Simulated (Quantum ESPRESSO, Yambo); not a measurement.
NH4Br (P-43m), treated twice.

It takes space group P-43m (No. 215, cubic). Conventional cell: a = 4.000 Å, b = 4.000 Å, c = 4.000 Å, α = 90.00°, β = 90.00°, γ = 90.00°. Nearest to H lie 1 N at 1.03 Å. Nearest to Br lie 4 H at 2.44 Å. N has 4 H at 1.03 Å nearest. Farther neighbours and most contacts between anions are not listed.

```xyz
6
Lattice="4.0000 0.0000 0.0000 0.0000 4.0000 0.0000 0.0000 0.0000 4.0000" Properties=species:S:1:pos:R:3 pbc="T T T"
H     0.5920    0.5920    0.5920
H     0.5920    3.4080    3.4080
H     3.4080    3.4080    0.5920
H     3.4080    0.5920    3.4080
Br    2.0000    2.0000    2.0000
N     0.0000    0.0000    0.0000
```

The cell and positions come from the Crystallography Open Database and are kept as given unless a step says otherwise.

The first (Yambo, G0W0 on PBEsol, norm-conserving files, 4×4×4 mesh, 116 bands, screening to 142.9 eV, Godby-Needs plasmon pole) moved the gap on the mesh from 4.10 eV to 6.52 eV.

What gap does the second give (Yambo, one-shot Hartree-Fock on PBEsol, norm-conserving files, 4×4×4 mesh, 116 bands, static)?

12.01 eV, that is +5.49 eV from the first. Without screening, exchange opens the gap far too much.

The 4×4×4 mesh is coarse for this cell, which bears on the long-range parts of exchange and screening.

The many-body steps are scalar-relativistic: spin-orbit coupling is not in them.

Wall times in the study that this comes from, which may hold more runs than are used here (H4BrN, 6 atoms, cutoff 72 Ry), all on 4 MPI ranks of Arm Neoverse V1, shared host:

| program | run | level | k-mesh | bands | screening cutoff | frequencies | wall time |
| --- | --- | --- | --- | --- | --- | --- | --- |
| Quantum ESPRESSO's pw.x | SCF | PBEsol | 6×6×6 | – | – | – | 6.3 s |
| Quantum ESPRESSO's pw.x | states at fixed density | PBEsol | 4×4×4 | 274 | – | – | 43 s |

Each time is that of one step. Some steps read the files of earlier runs, which need not all be listed here.

[Paths, hosts, dates, memory and timing lines, banners, echoed tables and standing remarks are left out of the program output.]

[Logs are printed without paths, hosts, clocks, repeated set-up lines and the standing remarks that a program may print on its own settings, such as how far it seeks lower states.]

[Runs of the session that timed out or met a known fault of the program may be left out.]

[Hosts, paths, dates, database ids (printed as entryN), source tags and the programs' standing remarks are cut or masked in the printed files.]

[This study's Quantum ESPRESSO runs used version 7.5.]
